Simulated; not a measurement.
ScPt3: unfolded bands. The structure is cubic, space group Pm-3m (No. 221). Conventional cell: a = 3.958 Å, b = 3.958 Å, c = 3.958 Å, α = 90.00°, β = 90.00°, γ = 90.00°. Pt has 8 Pt at 2.80 Å and 4 Sc at 2.80 Å nearest. Nearest to Sc lie 12 Pt at 2.80 Å. Farther neighbours are not listed. The calculation used DFT, LDA, plane-wave PAW, default files, scalar-relativistic, with cutoff 420 eV, 8×8×8 k-mesh, Fermi-Dirac occupations, smearing width 0.05 eV, photon energies (21.2, 40.8, 400, 1486.7, 5950) eV, gaussian fwhm 0.45 eV, lorentzian fwhm at zero 0.1 eV, lorentzian slope 0.08 eV per eV, sample temperature 300 K, light linear, analyser angle 10 deg from the beam (unpolarised) or the polarisation (linear), emission gaussian fwhm 0.2 eV, DOS k mesh 12×12×12, DOS method tetrahedron, spectral half width 0.15 eV, supercell matrix ([-1, 1, 1], [1, -1, 1], [1, 1, -1]), primitive lattice ([0.0, 1.979, 1.979], [1.979, 0.0, 1.979], [1.979, 1.979, 0.0]) Å, paw. The least gap of the main run, on its meshes and path is under 0.05 eV or none, the weight of the stored levels near the edges (6 eV each way at most) held by levels of under half a state is 44 %, in 10.3 levels a point and the strongest listed peak within 13 eV of the zero, at 1486.7 eV is 2.5 eV binding, mostly Pt 5d. The strongest listed peak within 13 eV of the zero, at 21.2 eV is 2.5 eV binding, mostly Pt 5d. The Pt 5d centre of the filled part is -3.29 eV (8.9 states an atom). It took 1 run, 10 s in all on 2 threads of Arm Neoverse V2, shared host (the runs of this entry). In ScPt3, 26 % of the unfolded weight of the stored levels near the edges (6 eV each way at most) lies in levels of weight 0.8 or more, which follow one band of the small cell, and 44 % in levels under 0.5; close or degenerate levels can share a band's weight without a visible splitting, and the cell has no clear gap on its mesh. At 21.2 eV the valence spectrum has its highest listed peaks within 10.8 eV at 2.5 eV (Pt 5d), 3.5 eV (Pt 5d) and 5.1 eV (Pt 5d). Spin–orbit coupling is left out, which matters for the heavy atoms here.

```xyz
4
Lattice="3.9580 0.0000 0.0000 0.0000 3.9580 0.0000 0.0000 0.0000 3.9580" Properties=species:S:1:pos:R:3 pbc="T T T"
Pt    1.9790    1.9790    0.0000
Pt    1.9790    0.0000    1.9790
Pt    0.0000    1.9790    1.9790
Sc    0.0000    0.0000    0.0000
```

[Logs are printed without paths, hosts, clocks, repeated set-up lines and the standing remarks that a program may print on its own settings, such as how far it seeks lower states.]

[Hosts, paths, dates, database ids (printed as entryN), source tags and the programs' standing remarks are cut or masked in the printed files.]

[Maps of the electrostatic potential energy from the program leave out the sawtooth potential of an applied field or a dipole correction, so their vacuum need not be flat; work functions include it.]
